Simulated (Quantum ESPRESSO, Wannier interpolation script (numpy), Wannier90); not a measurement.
# Strain and the Hall conductivities of Au, part 2 of 2

Aim: follow the Hall conductivities of Au as the cell is strained.

Quantum ESPRESSO and Wannier90; PBE, plane waves, spinors with spin–orbit coupling; Wannier interpolation.

So far, spin Hall conductivity: step 6 (interpolation on dense meshes) 360.

The database entry behind the starting cell differs from later determinations by our own check (0.1 to 0.3 % short, probably kX units), so it need not match the best structure at ambient conditions.

## Step 9: Berry-phase sums

Level of this step: Wannier interpolation of PBE plane-wave DFT on spinors with spin-orbit coupling, PseudoDojo norm-conserving fully relativistic potentials; rigid bands, intrinsic parts (Wannier interpolation script (numpy)).

The same sums are made on Wannier90's model.

The input, berry.in:

```
seed = w
model = wannier90
reduce_mesh = true
fermi_energy = 21.18810
temperature = 300
threads = 4
electrons = 11
meshes = 42 42 42  90 90 90  132 132 132
outer_window = 10.84 59.17
frozen_window = 10.84 24.19
broadening = 0.1
```

The run is started by

```sh
python berry.py berry.in
```

The program printed:

```text
Wannier interpolation of Berry-phase quantities

 bands 38, functions 18, k-points 216 (6 6 6), neighbours 10
 states in the outer window: 32 to 36; frozen: 10 to 12
 subspace: Omega_I = 13.7426 A^2 [...]; least singular value of the projections 1.66e-01; [...]; share on the trial orbitals 0.9961
 total spread 23.6329 A^2
   n      centre (A)                     spread (A^2)
   1    0.0000    0.0000    0.0000     1.8118
   2    0.0000    0.0000    0.0000     1.8118
   3    0.0000    0.0000    0.0000     1.9598
   4    0.0000    0.0000    0.0000     1.9598
   5    0.0000    0.0000    0.0000     2.0552
   6    0.0000    0.0000    0.0000     2.0552
[...]
sums are averaged over 32 operations of the point group (16 with time reversal)
 Fermi level of the model for 11 electrons at 300 K: 21.0810 eV (-107 meV from the typed one)
 model ready after 7 s

 anomalous Hall conductivity at the Fermi level (S/cm)
   mesh            T = 0: yz          zx          xy    |  T: yz          zx          xy       seconds   points summed
   42   42   42          0.0         0.0         0.0  |         0.0         0.0         0.0      10.4     74088
   90   90   90          0.0         0.0         0.0  |         0.0         0.0         0.0       9.7     62208
  132  132  132          0.0         0.0         0.0  |         0.0         0.0         0.0      26.6    180144
 mesh 42 42 42: spin Hall z:xy x:yz y:zx     373.4     351.2     352.6; orbital    -901.3    -722.4    -763.5; Nernst   0.000   0.000   0.000
 mesh 90 90 90: spin Hall z:xy x:yz y:zx     373.4     351.0     352.3; orbital    -901.6    -722.3    -763.9; Nernst   0.000   0.000   0.000
 mesh 132 132 132: spin Hall z:xy x:yz y:zx     373.3     351.0     352.4; orbital    -901.4    -722.3    -763.6; Nernst   0.000   0.000   0.000
 largest part removed by the averaging on the shifted mesh 42 42 42 (noise of model and mesh): ahc 0, shc 0, ohc 1

 at the Fermi level, T = 300 K: states below 11.000, density of states 0.297 /eV a cell
[...]
plasma energies xx yy zz (eV):    8.795    8.795    8.740
[...]
spin Hall conductivity ((hbar/e) S/cm); rows current, columns field
   x         0.0        0.0        0.0
             0.0        0.0      351.0
             0.0     -352.4        0.0
   y         0.0        0.0     -351.0
             0.0        0.0        0.0
           352.4        0.0        0.0
   z         0.0      373.3        0.0
          -373.3        0.0        0.0
             0.0        0.0        0.0
 orbital (atom-centred) Hall conductivity ((hbar/e) S/cm); rows current, columns field
   x         0.0        0.0        0.0
             0.0        0.0     -722.3
             0.0      763.6        0.0
   y         0.0        0.0      722.3
             0.0        0.0        0.0
          -763.6        0.0        0.0
   z         0.0     -901.4        0.0
           901.4        0.0        0.0
             0.0        0.0        0.0
[...]
done after 54 s
```

The job ended after 54 s (4 threads of Intel Xeon 6975P-C (Granite Rapids), shared host; peak memory 0.29 GiB; 3.3 min of CPU time).

Counting electrons on the dense mesh moves the Fermi energy by -107 meV from the typed one; the mesh and smearing of the self-consistent run and the miss of the model all enter. All sums of the script use the moved value.

The model follows the run's bands within 1.5 eV of the Fermi energy to 16 meV r.m.s. and 58 meV at worst, inside the 50 and 400 meV that were set as limits.

On the meshes from coarse to fine the spin Hall component z:xy at 300 K reads 373, 373 and 373 (hbar/e) S/cm. The last step changes it by under 1 %, so at the Fermi energy the sum has settled for this model.

## Step 10: SCF on spinors, Quantum ESPRESSO

The cell is changed (volume strain +0.060, counted from the unstrained cell), and the chain is run anew.

The cell differs from the one that the last finished run ended in (a 2.944 → 2.934 Å, b 2.944 → 2.934 Å, c 2.769 → 2.934 Å, α 61.9 → 60.0°, β 61.9 → 60.0°, γ 56.1 → 60.0°).

The input, scf.in:

```
&control
  calculation = 'scf', prefix = 'w', outdir = './tmp', pseudo_dir = './pseudo'
/
&system
  ibrav = 0, nat = 1, ntyp = 1
  ecutwfc = 65
  occupations = 'smearing', smearing = 'fd', degauss = 0.003675
  nbnd = 29
  noncolin = .true., lspinorb = .true.
/
&electrons
  conv_thr = 1e-09, mixing_beta = 0.4, mixing_mode = 'plain', electron_maxstep = 100
/
CELL_PARAMETERS angstrom
 0.00000000 2.07491209 2.07491209
 2.07491209 0.00000000 2.07491209
 2.07491209 2.07491209 0.00000000
ATOMIC_SPECIES
 Au 1.0 Au.upf
ATOMIC_POSITIONS crystal
 Au 0.00000000 0.00000000 0.00000000
K_POINTS automatic
 9 9 9 0 0 0
```

The run is started by

```sh
OMP_NUM_THREADS=1 mpirun -n 4 pw.x -nk 4 -in scf.in > scf.out
```

The program printed:

```text
[excerpt: banner, timings and solver notes left out]
[banner, memory and clock lines left out]
     bravais-lattice index     =            0
     lattice parameter (alat)  =       5.5452  a.u.
     unit-cell volume          =     120.5662 (a.u.)^3
     number of atoms/cell      =            1
     number of atomic types    =            1
     number of electrons       =        19.00
     number of Kohn-Sham states=           29
[...]
The total energy is F=E-TS. E is the sum of the following terms:
     one-electron contribution =     -87.52131276 Ry
     hartree contribution      =      53.84652536 Ry
     xc contribution           =     -50.67518905 Ry
     ewald contribution        =    -211.05950408 Ry
     convergence has been achieved in   8 iterations
     XML data file, charge density, pseudopotentials, collected wavefunctions
                                        0.00s GPU  (     303 calls)
                                        0.00s GPU  (     303 calls)
[key lines of the parts left out:]
!    total energy              =    -295.40952019 Ry
the Fermi energy is    19.4803 ev
```

Wall time 7.8 s (4 MPI ranks).

Read from the output:

| Property | Result |
| --- | --- |
| Fermi energy | 19.48 eV |

The run, held to time reversal, converged; its Fermi energy lies at 19.48 eV on this program's zero.

## Step 11: Wannier90

Wannier90 is run for this member, with no localisation steps.

The input, w.win:

```
num_wann = 18
num_bands = 38
exclude_bands = 1-8
dis_win_max = 55.18
dis_froz_max = 22.48
dis_num_iter = 40
dis_conv_tol = 1e-7
dis_mix_ratio = 0.8
num_iter = 0
conv_tol = 1e-6
conv_window = 4
num_print_cycles = 50
guiding_centres = true
spinors = true
spn_formatted = true
write_u_matrices = true
begin projections
f=0.000000,0.000000,0.000000:s;p;d
end projections
begin unit_cell_cart
ang
 0.00000000 2.07491209 2.07491209
 2.07491209 0.00000000 2.07491209
 2.07491209 2.07491209 0.00000000
end unit_cell_cart
begin atoms_frac
Au 0.00000000 0.00000000 0.00000000
end atoms_frac
mp_grid = 6 6 6
begin kpoints
 0.0000000000 0.0000000000 0.0000000000
 0.0000000000 0.0000000000 0.1666666667
 0.0000000000 0.0000000000 0.3333333333
 ... (the rest of the uniform mesh)
end kpoints
```

The run is started by

```sh
OMP_NUM_THREADS=1 mpirun -n 4 wannier90.x w > wannier90.out
```

The program printed:

```text
[excerpt: banners, tables of k-points and intermediate centres left out]
                                    SYSTEM
                                    ------
                              Lattice Vectors (Ang)
                    a_1     0.000000   2.074912   2.074912
                    a_2     2.074912   0.000000   2.074912
                    a_3     2.074912   2.074912   0.000000
                   Unit Cell Volume:      17.86607  (Ang^3)
                        Reciprocal-Space Vectors (Ang^-1)
                    b_1    -1.514085   1.514085   1.514085
[...]
 All done: wannier90 exiting
```

Wannier90's subspace iteration was stopped at its cap, which is common practice; the check of the interpolation is the first test of the model.

Read from the output:

```yaml
gauge_invariant_spread: 14.25 Å²
diagonal_spread: 9.75e-4 Å²
off_diagonal_spread: 10.34 Å²
total_spread: 24.59 Å²
```

Interpolated by postw90 (geninterp) along a path through the zone, the model misses the run's bands near the Fermi energy by 22 meV r.m.s. (49 meV at most).

## Step 12: Sums over the zone

The same sums are made on Wannier90's model.

The input, berry.in:

```
seed = w
model = wannier90
reduce_mesh = true
fermi_energy = 19.48035
temperature = 300
threads = 4
electrons = 11
meshes = 42 42 42  90 90 90  132 132 132
outer_window = 9.86 55.18
frozen_window = 9.86 22.48
broadening = 0.1
```

The run is started by

```sh
python berry.py berry.in
```

The program printed:

```text
Wannier interpolation of Berry-phase quantities

 bands 38, functions 18, k-points 216 (6 6 6), neighbours 8
 states in the outer window: 30 to 36; frozen: 10 to 14
 subspace: Omega_I = 14.2523 A^2 [...]; least singular value of the projections 1.80e-01; [...]; share on the trial orbitals 0.9957
 total spread 24.5930 A^2
   n      centre (A)                     spread (A^2)
   1    0.0000    0.0000    0.0000     1.9035
   2    0.0000    0.0000    0.0000     1.9035
   3    0.0000    0.0000    0.0000     2.1456
   4    0.0000    0.0000    0.0000     2.1456
   5    0.0000    0.0000    0.0000     2.1456
   6    0.0000    0.0000    0.0000     2.1456
[...]
sums are averaged over 96 operations of the point group (48 with time reversal)
 Fermi level of the model for 11 electrons at 300 K: 19.5044 eV (+24 meV from the typed one)
 model ready after 4 s

 anomalous Hall conductivity at the Fermi level (S/cm)
   mesh            T = 0: yz          zx          xy    |  T: yz          zx          xy       seconds   points summed
   42   42   42          0.0         0.0         0.0  |         0.0         0.0         0.0      11.2     74088
   90   90   90          0.0         0.0         0.0  |         0.0         0.0         0.0       4.0     25920
  132  132  132          0.0         0.0         0.0  |         0.0         0.0         0.0      10.7     70848
 mesh 42 42 42: spin Hall z:xy x:yz y:zx     350.9     350.9     350.9; orbital    -800.4    -800.4    -800.4; Nernst   0.000   0.000   0.000
 mesh 90 90 90: spin Hall z:xy x:yz y:zx     350.9     350.9     350.9; orbital    -800.0    -800.0    -800.0; Nernst   0.000   0.000   0.000
 mesh 132 132 132: spin Hall z:xy x:yz y:zx     350.7     350.7     350.7; orbital    -799.7    -799.7    -799.7; Nernst   0.000   0.000   0.000
 largest part removed by the averaging on the shifted mesh 42 42 42 (noise of model and mesh): ahc 0, shc 0, ohc 1

 at the Fermi level, T = 300 K: states below 11.000, density of states 0.310 /eV a cell
[...]
plasma energies xx yy zz (eV):    8.491    8.491    8.491
[...]
spin Hall conductivity ((hbar/e) S/cm); rows current, columns field
   x         0.0        0.0        0.0
             0.0        0.0      350.7
             0.0     -350.7        0.0
   y         0.0        0.0     -350.7
             0.0        0.0        0.0
           350.7        0.0        0.0
   z         0.0      350.7        0.0
          -350.7        0.0        0.0
             0.0        0.0        0.0
 orbital (atom-centred) Hall conductivity ((hbar/e) S/cm); rows current, columns field
   x         0.0        0.0        0.0
             0.0        0.0     -799.7
             0.0      799.7        0.0
   y         0.0        0.0      799.7
             0.0        0.0        0.0
          -799.7        0.0        0.0
   z         0.0     -799.7        0.0
           799.7        0.0        0.0
             0.0        0.0        0.0
[...]
done after 30 s
```

The job ended after 30 s (4 threads; peak memory 0.26 GiB).

Counting electrons on the dense mesh moves the Fermi energy by +24 meV from the typed one; the mesh and smearing of the self-consistent run and the miss of the model all enter. All sums of the script use the moved value.

The model follows the run's bands within 1.5 eV of the Fermi energy to 22 meV r.m.s. and 49 meV at worst, inside the 50 and 400 meV that were set as limits.

On the meshes from coarse to fine the spin Hall component z:xy at 300 K reads 351, 351 and 351 (hbar/e) S/cm. The last step changes it by under 1 %, so at the Fermi energy the sum has settled for this model.

## Step 13: Trends

| run | spin Hall conductivity ((hbar/e) S/cm) | miss along the path near the Fermi energy, r.m.s. (eV) |
| --- | --- | --- |
| unstrained | 360 | 0.0165 |
| axial strain +0.080 | 373 | 0.0162 |
| volume strain +0.060 | 351 | 0.0218 |

The runs together, line z:xy. The spin Hall conductivity, z:xy by shift of the Fermi energy, zero at the neutral filling; values in (hbar/e) S/cm:

| shift of the Fermi energy (eV) | unstrained | axial strain +0.080 | volume strain +0.060 |
| --- | --- | --- | --- |
| -1.50 | 1205 | 1065 | 1206 |
| -1.40 | 1046 | 999 | 1037 |
| -1.30 | 923 | 925 | 906 |
| -1.20 | 829 | 837 | 806 |
| -1.10 | 753 | 740 | 729 |
| -1.00 | 692 | 681 | 670 |
| -0.90 | 640 | 632 | 622 |
| -0.80 | 593 | 588 | 578 |
| -0.65 | 532 | 531 | 519 |
| -0.55 | 497 | 500 | 485 |
| -0.45 | 466 | 473 | 455 |
| -0.35 | 438 | 449 | 427 |
| -0.25 | 413 | 426 | 402 |
| -0.15 | 390 | 404 | 380 |
| -0.05 | 370 | 383 | 360 |
| 0.00 | 360 | 373 | 351 |
| 0.05 | 351 | 364 | 342 |
| 0.15 | 334 | 346 | 326 |
| 0.25 | 319 | 330 | 311 |
| 0.35 | 306 | 314 | 298 |
| 0.45 | 293 | 300 | 286 |
| 0.55 | 282 | 287 | 275 |
| 0.65 | 272 | 275 | 266 |
| 0.80 | 258 | 258 | 254 |
| 0.90 | 250 | 247 | 246 |
| 1.00 | 243 | 237 | 240 |
| 1.10 | 236 | 228 | 235 |
| 1.20 | 231 | 219 | 231 |
| 1.30 | 226 | 210 | 227 |
| 1.40 | 222 | 202 | 225 |
| 1.50 | 218 | 193 | 223 |

The three components z:xy, x:yz and y:zx, in (ħ/e) S/cm:

| run | z:xy | x:yz | y:zx |
| --- | --- | --- | --- |
| unstrained | 360 | 360 | 360 |
| axial strain +0.080 | 373 | 351 | 352 |
| volume strain +0.060 | 351 | 351 | 351 |

## Step 14: Results

```
spin Hall conductivity z:xy, unstrained           : 360 (hbar/e) S/cm
spin Hall conductivity z:xy, axial strain +0.080  : 373 (hbar/e) S/cm
spin Hall conductivity z:xy, volume strain +0.060 : 351 (hbar/e) S/cm
```

In words: The component that moves most, z:xy, spans 351 to 373 (ħ/e) S/cm over the 3 runs whose values stand. Axial strain changes the main axis by the stated share at fixed volume. Only the intrinsic part is computed; wherever there are carriers, scattering adds side-jump and skew parts of either sign.

[Logs and program files are shortened in this print: banners, set-up blocks, solver, clock and traceback lines can be left out without a mark of their own.]

[Logs are printed without paths, hosts, clocks, repeated set-up lines and the standing remarks that a program may print on its own settings, such as how far it seeks lower states.]

[Hosts, paths, dates, database ids (printed as entryN), source tags and the programs' standing remarks are cut or masked in the printed files.]

[Where a cell is said to come from a database of computed structures, the database is the Materials Project.]

[Lattice constants of own cells that a recipe calls measured were typed without a cited source.]

[This study's Quantum ESPRESSO runs used version 7.5.]
